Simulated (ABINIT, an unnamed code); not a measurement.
# Sr2GaSbO6 (I4/m): G0W0 with ABINIT, start to end, part 2 of 3

Aim: the G0W0 gap of Sr2GaSbO6 (I4/m) on LDA, step by step.

ABINIT 10.8.3; LDA and many-body steps on it, plane waves. Known limits of the many-body steps: not at the basis limit; no spin-orbit coupling; coarse k mesh.

So far. Step 2 (Ground state): The gap is indirect, with the least direct gap 0.001 eV higher.

**3. Bands along the symmetry lines**

Level of this step: DFT, LDA, plane waves, norm-conserving pseudopotentials (ABINIT).

Levels along a band path, at the cheap level, show where the edges lie and whether the meshes to come will hold them.

Input file run.abi:

```
acell 3*1.0 Angstrom
rprim 
  -2.797294000000 2.797294000000 4.052986000000
  2.797294000000 -2.797294000000 4.052986000000
  2.797294000000 2.797294000000 -4.052986000000
ntypat 4
znucl 38 31 51 8
natom 10
typat 1 1 2 3 4 4 4 4 4 4
xred 
  0.750000000000 0.250000000000 0.500000000000
  0.250000000000 0.750000000000 0.500000000000
  0.000000000000 0.000000000000 0.000000000000
  0.500000000000 0.500000000000 0.000000000000
  0.791948000000 0.708613000000 0.500561000000
  0.291387000000 0.791948000000 0.083333333333
  0.708613000000 0.208052000000 0.916666666667
  0.208052000000 0.291387000000 0.499439000000
  0.747908000000 0.747908000000 0.000000000000
  0.252092000000 0.252092000000 0.000000000000
pp_dirpath "pseudos"
pseudos "Sr.upf, Ga.upf, Sb.upf, O.upf"
ecut 45
iscf -2
irdden 1
kptopt 0
nkpt 40
kpt 
  0.00000000 0.00000000 0.00000000
  0.00000000 0.00000000 0.12500000
  0.00000000 0.00000000 0.25000000
  0.00000000 0.00000000 0.37500000
  0.00000000 0.00000000 0.50000000
  0.06250000 0.06250000 0.43750000
  0.12500000 0.12500000 0.37500000
  0.18750000 0.18750000 0.31250000
  0.25000000 0.25000000 0.25000000
  0.18750000 0.31250000 0.18750000
  0.12500000 0.37500000 0.12500000
  0.06250000 0.43750000 0.06250000
  0.00000000 0.50000000 0.00000000
  0.00000000 0.37500000 0.00000000
  0.00000000 0.25000000 0.00000000
  0.00000000 0.12500000 0.00000000
  0.00000000 0.00000000 0.00000000
  0.12500000 0.12500000 -0.12500000
  0.25000000 0.25000000 -0.25000000
  0.37500000 0.37500000 -0.37500000
  0.50000000 0.50000000 -0.50000000
  0.46727187 0.53272813 -0.46727187
  0.43454373 0.56545627 -0.43454373
  0.40181559 0.59818441 -0.40181559
  0.36908746 0.63091254 -0.36908746
  -0.36908746 0.36908746 0.36908746
  -0.27681559 0.27681559 0.27681559
  -0.18454373 0.18454373 0.18454373
  -0.09227187 0.09227187 0.09227187
  0.00000000 0.00000000 0.00000000
  0.00000000 0.00000000 0.50000000
  -0.05954373 0.05954373 0.50000000
  -0.11908746 0.11908746 0.50000000
  -0.17863119 0.17863119 0.50000000
  -0.23817492 0.23817492 0.50000000
  0.50000000 0.50000000 -0.23817492
  0.50000000 0.50000000 -0.30363119
  0.50000000 0.50000000 -0.36908746
  0.50000000 0.50000000 -0.43454373
  0.50000000 0.50000000 -0.50000000
istwfk *1
nband 57
nbdbuf 2
tolwfr 1e-08
nstep 40
prtwf 0
prtvol 0
indata_prefix "in"
outdata_prefix "out"
tmpdata_prefix "tmp"
```

Run with:

```console
OMP_NUM_THREADS=1 mpirun -n 16 abinit run.abi > log
```

Numbers of over 12 decimals in the logs are rounded to 6 here.

Log:

```text
.Version 10.8.3 of ABINIT. v10.8.2 released Aug 2026.

 Symmetries : space group I4/m (# 87); Bravais tI (body-center tetrag.)
[... echo of the input left out ...]
== DATASET  1 ==================================================================
-   mpi_nproc: 16, omp_nthreads: 1 (-1 if OMP is not activated)
-    --> not optimal distribution: autoparal keyword recommended in input file <--

--- !DatasetInfo
iteration_state: {dtset: 1, }
dimensions: {natom: 10, nkpt: 40, mband: 57, nsppol: 1, nspinor: 1, nspden: 1, mpw: 12386, }
cutoff_energies: {ecut:  45.0, pawecutdg:  -1.0, }
electrons: {nelect:   1.00000000E+02, charge:   0.00000000E+00, occopt:   1.00000000E+00, tsmear:   1.00000000E-02, }

 Real(R)+Recip(G) space primitive vectors, cartesian coordinates (Bohr,Bohr^-1):
 R(1)= -5.2861196  5.2861196  7.6590335  G(1)=  0.0000000  0.0945873  0.0652824
 R(2)=  5.2861196 -5.2861196  7.6590335  G(2)=  0.0945873  0.0000000  0.0652824
 R(3)=  5.2861196  5.2861196 -7.6590335  G(3)=  0.0945873  0.0945873  0.0000000
 Unit cell volume ucvol=  8.5606733E+02 bohr^3
 Angles (23,13,12)=  1.20804580E+02  1.20804580E+02  8.86119861E+01 degrees

 getcut: wavevector=  0.0000  0.0000  0.0000  ngfft=  72  72  72
         ecut(hartree)=     45.000   => boxcut(ratio)=   2.22822

 getcut : COMMENT -
  Note that boxcut > 2.2 ; recall that boxcut=Gcut(box)/Gcut(sphere) = 2
  is sufficient for exact treatment of convolution.
  Such a large boxcut is a waste : you could raise ecut
  e.g. ecut=   55.855832 Hartrees makes boxcut=2

--- Pseudopotential description ------------------------------------------------
- Sr Generated using ONCVPSP code by D. R. Hamann
- 38.00000  10.00000  180309                  znucl, zion, pspdat
12 -1012 2 -1 1812                            pspcod,pspxc,lmax,lloc,mmax
     nproj     2     2     2
  pspatm : epsatm=   12.22067766
         --- l  ekb(1:nproj) -->
             0   10.067142    1.054393
             1    7.520551    1.675795
             2    4.085003    0.971115
 pspatm: atomic psp has been read  and splines computed

- Ga Generated using ONCVPSP code by D. R. Hamann
- 31.00000  21.00000  180309                  znucl, zion, pspdat
12 -1012 2 -1 1858                            pspcod,pspxc,lmax,lloc,mmax
     nproj     2     2     2
  pspatm : epsatm=   21.89818218
         --- l  ekb(1:nproj) -->
[...]
pspatm: atomic psp has been read  and splines computed

- Sb Generated using ONCVPSP code by D. R. Hamann
- 51.00000  23.00000  180309                  znucl, zion, pspdat
12 -1012 2 -1 1416                            pspcod,pspxc,lmax,lloc,mmax
     nproj     2     2     2
  pspatm : epsatm=   28.31692806
         --- l  ekb(1:nproj) -->
[...]
pspatm: atomic psp has been read  and splines computed

- O Generated using ONCVPSP code by D. R. Hamann
-  8.00000   6.00000  201201                  znucl, zion, pspdat
[...]
1.9873E-01  2.2752E-01  3.9279E-01  4.8055E-01  4.8389E-01  4.8965E-01
[...]
--- !ResultsGS
iteration_state: {dtset: 1, }
comment   : Summary of ground state results
lattice_vectors:
- [ -5.2861196,   5.2861196,   7.6590335, ]
- [  5.2861196,  -5.2861196,   7.6590335, ]
- [  5.2861196,   5.2861196,  -7.6590335, ]
lattice_lengths: [  10.70266,   10.70266,   10.70266, ]
lattice_angles: [120.805, 120.805,  88.612, ] # degrees, (23, 13, 12)
lattice_volume:   8.5606733E+02
convergence: {deltae:  0.000E+00, res2:  0.000E+00, residm:  9.963E-09, diffor:  0.000E+00, }
etotal    :  -6.68812664E+02
entropy   :   0.00000000E+00
fermie    :   2.28901641E-01
cartesian_stress_tensor: null
pressure_GPa: null
xred      :
- [  7.5000E-01,   2.5000E-01,   5.0000E-01, Sr]
- [  2.5000E-01,   7.5000E-01,   5.0000E-01, Sr]
- [  0.0000E+00,   0.0000E+00,   0.0000E+00, Ga]
- [  5.0000E-01,   5.0000E-01,   0.0000E+00, Sb]
- [  7.9195E-01,   7.0861E-01,   5.0056E-01,  O]
- [  2.9139E-01,   7.9195E-01,   8.3334E-02,  O]
- [  7.0861E-01,   2.0805E-01,   9.1667E-01,  O]
- [  2.0805E-01,   2.9139E-01,   4.9944E-01,  O]
- [  7.4791E-01,   7.4791E-01,   0.0000E+00,  O]
- [  2.5209E-01,   2.5209E-01,   0.0000E+00,  O]
cartesian_forces: null
force_length_stats: {min: null, max: null, mean: null, }

 Integrated electronic density in atomic spheres:
 ------------------------------------------------
 Atom  Sphere_radius  Integrated_density
[...]
================================================================================

 ----iterations are completed or convergence reached----

 Mean square residual over all n,k,spin=   52.881E-10; max=  99.632E-10
 reduced coordinates (array xred) for   10 atoms
[...]
0.747908000000      0.747908000000      0.000000000000
       0.252092000000      0.252092000000      0.000000000000

 cartesian coordinates (angstrom) at end:
    1      0.000000     2.797294     2.026493
    2      2.797294    -0.000000     2.026493
    3      0.000000     0.000000     0.000000
[...]
9     -0.000000     0.000000     6.062521
   10     -0.000000     0.000000     2.043451
 length scales=  1.889726125908  1.889726125908  1.889726125908 bohr
              =  1.000000000000  1.000000000000  1.000000000000 angstroms
 prteigrs : about to open file out_EIG
 Eigenvalues (hartree) for nkpt=  40  k points:
 kpt#   1, nband= 57, wtk=  1.00000, kpt=  0.0000  0.0000  0.0000 (reduced coord)
[...]
kpt#   2, nband= 57, wtk=  1.00000, kpt=  0.0000  0.0000  0.1250 (reduced coord)
[...]
kpt#   3, nband= 57, wtk=  1.00000, kpt=  0.0000  0.0000  0.2500 (reduced coord)
[...]
kpt#  39, nband= 57, wtk=  1.00000, kpt=  0.5000  0.5000 -0.4345 (reduced coord)
[...]
0.53020
 kpt#  40, nband= 57, wtk=  1.00000, kpt=  0.5000  0.5000 -0.5000 (reduced coord)
[...]
0.16144    0.17132    0.17132    0.17138    0.18736    0.18736    0.18937    0.19873
   0.19873    0.22752    0.39279    0.48055    0.48389    0.48965    0.52746    0.52764
   0.52805

== END DATASET(S) ==============================================================
================================================================================

 -outvars: echo values of variables after computation  --------
            nband          57
             nkpt          40
          spgroup          87
 [... the other variables as echoed above ...]

 Calculation completed.
```

Hardware: 16 MPI ranks of Arm Neoverse V1, shared host.

Numbers from this step:

```yaml
gap: 1.184 eV
k_of_the_valence_top: 0, 0, 0.125
k_of_the_conduction_bottom: 0, 0, 0
least_direct_gap: 1.186 eV
```

The gap is 1.184 eV, −0.002 eV from the run before at this level.

Electronic bands along the path, in eV, zero at the top of the highest filled band:

```tsv
point	band 47	band 48	band 49	band 50	band 51	band 52	band 53	band 54
Γ	-0.60	-0.60	0.00	0.00	1.18	5.42	5.67	5.79
halfway	-0.77	-0.62	-0.58	0.00	2.56	6.24	6.48	6.52
X	-1.10	-1.07	-0.85	-0.02	4.28	7.10	7.15	7.37
halfway	-1.08	-0.90	-0.88	-0.15	4.39	6.36	7.29	7.76
P	-1.06	-0.91	-0.48	-0.48	4.53	5.91	7.57	7.57
halfway	-0.87	-0.83	-0.43	-0.40	4.12	5.27	7.32	7.39
N	-0.59	-0.56	-0.49	-0.39	3.74	4.76	7.07	7.18
halfway	-0.62	-0.52	-0.29	-0.18	2.24	5.72	6.03	6.50
Γ	-0.60	-0.60	0.00	0.00	1.18	5.42	5.67	5.79
halfway	-0.76	-0.49	-0.49	-0.30	2.69	6.08	6.36	6.52
M	-1.08	-0.82	-0.82	-0.04	4.46	6.85	6.94	7.09
halfway	-0.98	-0.89	-0.81	-0.09	4.51	6.62	6.92	7.03
S	-1.01	-0.76	-0.72	-0.21	4.54	5.90	7.15	7.19
jump to S0	-1.01	-0.76	-0.72	-0.21	4.54	5.90	7.15	7.19
halfway	-0.60	-0.51	-0.47	-0.16	2.60	5.98	6.46	6.52
Γ	-0.60	-0.60	0.00	0.00	1.18	5.42	5.67	5.79
jump to X	-1.10	-1.07	-0.85	-0.02	4.28	7.10	7.15	7.37
halfway	-1.08	-1.04	-0.81	-0.12	4.39	6.42	7.45	7.47
R	-1.02	-0.96	-0.48	-0.40	4.60	5.97	7.34	7.55
jump to G	-1.02	-0.96	-0.48	-0.40	4.60	5.97	7.34	7.55
halfway	-0.89	-0.87	-0.82	-0.16	4.55	6.40	6.99	7.15
M	-1.08	-0.82	-0.82	-0.04	4.46	6.85	6.94	7.09
```

**4. Empty states on the mesh, 2×2×2 mesh, 280 bands**

The sums over transitions need many empty states on a uniform mesh; this step solves for them.

Input file run.abi:

```
acell 3*1.0 Angstrom
rprim 
  -2.797294000000 2.797294000000 4.052986000000
  2.797294000000 -2.797294000000 4.052986000000
  2.797294000000 2.797294000000 -4.052986000000
ntypat 4
znucl 38 31 51 8
natom 10
typat 1 1 2 3 4 4 4 4 4 4
xred 
  0.750000000000 0.250000000000 0.500000000000
  0.250000000000 0.750000000000 0.500000000000
  0.000000000000 0.000000000000 0.000000000000
  0.500000000000 0.500000000000 0.000000000000
  0.791948000000 0.708613000000 0.500561000000
  0.291387000000 0.791948000000 0.083333333333
  0.708613000000 0.208052000000 0.916666666667
  0.208052000000 0.291387000000 0.499439000000
  0.747908000000 0.747908000000 0.000000000000
  0.252092000000 0.252092000000 0.000000000000
pp_dirpath "pseudos"
pseudos "Sr.upf, Ga.upf, Sb.upf, O.upf"
ecut 45
ngkpt 2 2 2
nshiftk 1
shiftk 0 0 0
kptopt 1
chksymbreak 0
iscf -2
irdden 1
istwfk *1
nband 280
nbdbuf 24
tolwfr 1e-09
nstep 60
prtvol 0
indata_prefix "in"
outdata_prefix "out"
tmpdata_prefix "tmp"
```

Run with:

```console
OMP_NUM_THREADS=4 mpirun -n 4 abinit run.abi > log
```

Log:

```text
.Version 10.8.3 of ABINIT. v10.8.2 released Aug 2026.

 Symmetries : space group I4/m (# 87); Bravais tI (body-center tetrag.)
[... echo of the input left out ...]
== DATASET  1 ==================================================================
-   mpi_nproc: 4, omp_nthreads: 4 (-1 if OMP is not activated)

--- !DatasetInfo
iteration_state: {dtset: 1, }
dimensions: {natom: 10, nkpt: 4, mband: 280, nsppol: 1, nspinor: 1, nspden: 1, mpw: 12386, }
cutoff_energies: {ecut:  45.0, pawecutdg:  -1.0, }
electrons: {nelect:   1.00000000E+02, charge:   0.00000000E+00, occopt:   1.00000000E+00, tsmear:   1.00000000E-02, }

 Real(R)+Recip(G) space primitive vectors, cartesian coordinates (Bohr,Bohr^-1):
 R(1)= -5.2861196  5.2861196  7.6590335  G(1)=  0.0000000  0.0945873  0.0652824
 R(2)=  5.2861196 -5.2861196  7.6590335  G(2)=  0.0945873  0.0000000  0.0652824
 R(3)=  5.2861196  5.2861196 -7.6590335  G(3)=  0.0945873  0.0945873  0.0000000
 Unit cell volume ucvol=  8.5606733E+02 bohr^3
 Angles (23,13,12)=  1.20804580E+02  1.20804580E+02  8.86119861E+01 degrees

 getcut: wavevector=  0.0000  0.0000  0.0000  ngfft=  72  72  72
         ecut(hartree)=     45.000   => boxcut(ratio)=   2.22822

 getcut : COMMENT -
  Note that boxcut > 2.2 ; recall that boxcut=Gcut(box)/Gcut(sphere) = 2
  is sufficient for exact treatment of convolution.
  Such a large boxcut is a waste : you could raise ecut
  e.g. ecut=   55.855832 Hartrees makes boxcut=2

--- Pseudopotential description ------------------------------------------------
- Sr Generated using ONCVPSP code by D. R. Hamann
- 38.00000  10.00000  180309                  znucl, zion, pspdat
12 -1012 2 -1 1812                            pspcod,pspxc,lmax,lloc,mmax
     nproj     2     2     2
  pspatm : epsatm=   12.22067766
         --- l  ekb(1:nproj) -->
             0   10.067142    1.054393
             1    7.520551    1.675795
             2    4.085003    0.971115
 pspatm: atomic psp has been read  and splines computed

- Ga Generated using ONCVPSP code by D. R. Hamann
- 31.00000  21.00000  180309                  znucl, zion, pspdat
12 -1012 2 -1 1858                            pspcod,pspxc,lmax,lloc,mmax
     nproj     2     2     2
  pspatm : epsatm=   21.89818218
         --- l  ekb(1:nproj) -->
[...]
pspatm: atomic psp has been read  and splines computed

- Sb Generated using ONCVPSP code by D. R. Hamann
- 51.00000  23.00000  180309                  znucl, zion, pspdat
12 -1012 2 -1 1416                            pspcod,pspxc,lmax,lloc,mmax
     nproj     2     2     2
  pspatm : epsatm=   28.31692806
         --- l  ekb(1:nproj) -->
[...]
pspatm: atomic psp has been read  and splines computed

- O Generated using ONCVPSP code by D. R. Hamann
-  8.00000   6.00000  201201                  znucl, zion, pspdat
12 -1012 2 -1 926                             pspcod,pspxc,lmax,lloc,mmax
[...]
-5.0312E+00 -4.9627E+00 -3.3085E+00 -3.3085E+00 -3.3085E+00 -3.1678E+00
 -3.1670E+00 -3.1670E+00 -9.5282E-01 -9.5088E-01 -8.1722E-01 -8.1708E-01
 -8.1023E-01 -8.1023E-01 -8.1019E-01 -4.3609E-01 -3.7542E-01 -3.7542E-01
[...]
2.9240E+00  2.9274E+00  2.9274E+00  2.9423E+00  2.9471E+00  2.9694E+00
  2.9694E+00  2.9744E+00  2.9748E+00  3.0160E+00  3.0198E+00  3.0200E+00
  3.0202E+00  3.0353E+00  3.0383E+00  3.0569E+00
 prteigrs : prtvol=0 or 1, do not print more k-points.

--- !ResultsGS
iteration_state: {dtset: 1, }
comment   : Summary of ground state results
lattice_vectors:
- [ -5.2861196,   5.2861196,   7.6590335, ]
- [  5.2861196,  -5.2861196,   7.6590335, ]
- [  5.2861196,   5.2861196,  -7.6590335, ]
lattice_lengths: [  10.70266,   10.70266,   10.70266, ]
lattice_angles: [120.805, 120.805,  88.612, ] # degrees, (23, 13, 12)
lattice_volume:   8.5606733E+02
convergence: {deltae:  0.000E+00, res2:  0.000E+00, residm:  9.960E-10, diffor:  0.000E+00, }
etotal    :  -6.68812664E+02
entropy   :   0.00000000E+00
fermie    :   2.28901641E-01
cartesian_stress_tensor: null
pressure_GPa: null
xred      :
- [  7.5000E-01,   2.5000E-01,   5.0000E-01, Sr]
- [  2.5000E-01,   7.5000E-01,   5.0000E-01, Sr]
- [  0.0000E+00,   0.0000E+00,   0.0000E+00, Ga]
- [  5.0000E-01,   5.0000E-01,   0.0000E+00, Sb]
- [  7.9195E-01,   7.0861E-01,   5.0056E-01,  O]
- [  2.9139E-01,   7.9195E-01,   8.3334E-02,  O]
- [  7.0861E-01,   2.0805E-01,   9.1667E-01,  O]
- [  2.0805E-01,   2.9139E-01,   4.9944E-01,  O]
- [  7.4791E-01,   7.4791E-01,   0.0000E+00,  O]
- [  2.5209E-01,   2.5209E-01,   0.0000E+00,  O]
cartesian_forces: null
force_length_stats: {min: null, max: null, mean: null, }

 Integrated electronic density in atomic spheres:
 ------------------------------------------------
 Atom  Sphere_radius  Integrated_density
[...]
================================================================================

 ----iterations are completed or convergence reached----

 Mean square residual over all n,k,spin=   47.965E-11; max=  99.604E-11
 reduced coordinates (array xred) for   10 atoms
[...]
0.747908000000      0.747908000000      0.000000000000
       0.252092000000      0.252092000000      0.000000000000

 cartesian coordinates (angstrom) at end:
    1      0.000000     2.797294     2.026493
    2      2.797294    -0.000000     2.026493
[...]
9     -0.000000     0.000000     6.062521
   10     -0.000000     0.000000     2.043451
 length scales=  1.889726125908  1.889726125908  1.889726125908 bohr
              =  1.000000000000  1.000000000000  1.000000000000 angstroms
 prteigrs : about to open file out_EIG
 Eigenvalues (hartree) for nkpt=   4  k points:
 kpt#   1, nband=280, wtk=  0.12500, kpt=  0.0000  0.0000  0.0000 (reduced coord)
[...]
2.92403    2.92738    2.92738    2.94233    2.94710    2.96939    2.96940    2.97439
   2.97478    3.01596    3.01983    3.02001    3.02020    3.03534    3.03829    3.05687
 prteigrs : prtvol=0 or 1, do not print more k-points.

== END DATASET(S) ==============================================================
================================================================================

 -outvars: echo values of variables after computation  --------
            nband         280
             nkpt           4
          spgroup          87
 [... the other variables as echoed above ...]

 Calculation completed.
```

This step gave:

* gap: 1.186 eV
* k of the valence top: 0, 0, 0
* k of the conduction bottom: 0, 0, 0
* least direct gap: 1.186 eV
* k points computed: 4
* lowest point of the top converged band, above the valence top: 71.7300 eV

On this mesh the gap is 1.186 eV.

**5. Screening, 2×2×2 mesh, 256 bands, screening to 176.9 eV**

The RPA dielectric matrix is built and inverted for each q.

This step: RPA screening on LDA, plane waves, norm-conserving pseudopotentials.

run.abi: that of step 4 with these lines changed.

```diff
@@ -28,10 +28,11 @@
 chksymbreak 0
-iscf -2
-irdden 1
 istwfk *1
-nband 280
-nbdbuf 24
-tolwfr 1e-09
-nstep 60
-prtvol 0
+occopt 1
+irdwfk 1
+optdriver 3
+nband 256
+ecuteps 6.5
+inclvkb 2
+awtr 1
+symchi 1
 indata_prefix "in"
```

Run with:

```console
OMP_NUM_THREADS=1 mpirun -n 16 abinit run.abi > log
```

Log:

```text
.Version 10.8.3 of ABINIT. v10.8.2 released Aug 2026.

 Symmetries : space group I4/m (# 87); Bravais tI (body-center tetrag.)
[... echo of the input left out ...]
== DATASET  1 ==================================================================
-   mpi_nproc: 16, omp_nthreads: 1 (-1 if OMP is not activated)

--- !DatasetInfo
iteration_state: {dtset: 1, }
dimensions: {natom: 10, nkpt: 4, mband: 256, nsppol: 1, nspinor: 1, nspden: 1, mpw: 12386, }
cutoff_energies: {ecut:  45.0, pawecutdg:  -1.0, }
electrons: {nelect:   1.00000000E+02, charge:   0.00000000E+00, occopt:   1.00000000E+00, tsmear:   1.00000000E-02, }

 SCREENING: Calculation of the susceptibility and dielectric matrices

 Based on a program developped by R.W. Godby, V. Olevano, G. Onida, and L. Reining.
 Incorporated in ABINIT by V. Olevano, G.-M. Rignanese, and M. Torrent.
.Using double precision arithmetic ; gwpc =  8

[... cell and pseudopotentials left out ...]
--------------------------------------------------------------------------------

 ==== K-mesh for the wavefunctions ====
 Number of points in the irreducible wedge :     4
[... list of points left out ...]
 Together with  8 symmetry operations and time-reversal symmetry
 yields     8 points in the full Brillouin Zone.

 ==== Q-mesh for the screening function ====
 Number of points in the irreducible wedge :     4
[... list of points left out ...]
 Together with  8 symmetry operations and time-reversal symmetry
 yields     8 points in the full Brillouin Zone.

 setmesh: FFT mesh size selected  =    72x   72x   72
          total number of points  =       373248

 vcoul_init : cutoff-mode = AUXILIARY_FUNCTION
 q-points for optical limit:   1
     1)      0.000010    0.000020    0.000030

- screening: taking advantage of time-reversal symmetry
- Maximum band index for partially occupied states nbvw = 50
- Remaining bands to be divided among processors   nbcw = 206
- Number of bands treated by each node ~12

 Number of electrons calculated from density =  100.0000; Expected =  100.0000
 average of density, n =  0.116813
 r_s =    1.2690
 omega_plasma =   32.9687 [eV]

 calculating chi0 at frequencies [eV] :
  1    0.000000E+00    0.000000E+00
  2    0.000000E+00    3.296869E+01

--------------------------------------------------------------------------------
  q-point number  1        q = ( 0.000000, 0.000000, 0.000000) [r.l.u.]
--------------------------------------------------------------------------------
[... chi0 elements left out ...]
 For q-point:  0.000010 0.000020 0.000030
  dielectric constant =   6.1469
  dielectric constant without local fields =   6.7184

  Average fulfillment of the sum rule on Im[epsilon] for q-point    1 :     55.79  [%]
[... wings left out ...]
  q-point number  2        q = ( 0.500000, 0.000000, 0.000000) [r.l.u.]
--------------------------------------------------------------------------------
[... chi0 elements left out ...]
  Average fulfillment of the sum rule on Im[epsilon] for q-point    2 :     60.08  [%]

 [... 2 further q-points ...]
```

Numbers from this step:

| Quantity | Value |
| --- | --- |
| ε∞ with local fields, on this mesh, along the program's q direction | 6.147 |
| the same without local fields | 6.718 |
| plasma frequency | 32.97 eV |
| plane waves in the screening matrix | 661 |

Local fields lower ε∞ by 9 %. On a Γ-centred mesh this coarse the value itself is usually too large, while a short band sum pulls it down.

(Continued in part 3 of 3.)

[Paths, hosts, dates, memory and timing lines, banners, echoed tables and standing remarks are left out of the program output.]

[Logs are printed without paths, hosts, clocks, repeated set-up lines and the standing remarks that a program may print on its own settings, such as how far it seeks lower states.]

[Runs of the session that timed out or met a known fault of the program may be left out.]

[Hosts, paths, dates, database ids (printed as entryN), source tags and the programs' standing remarks are cut or masked in the printed files.]

[G0W0 gaps are taken among the corrected bands and points alone; a level outside them can change the order at an edge.]

[Where the unnamed code stands beside ABINIT at settings called matched, ABINIT's density can come from a denser mesh and the files from another edition; pairs whose starting gaps differed by over 0.03 eV were left out, so agreement reads better than it is.]
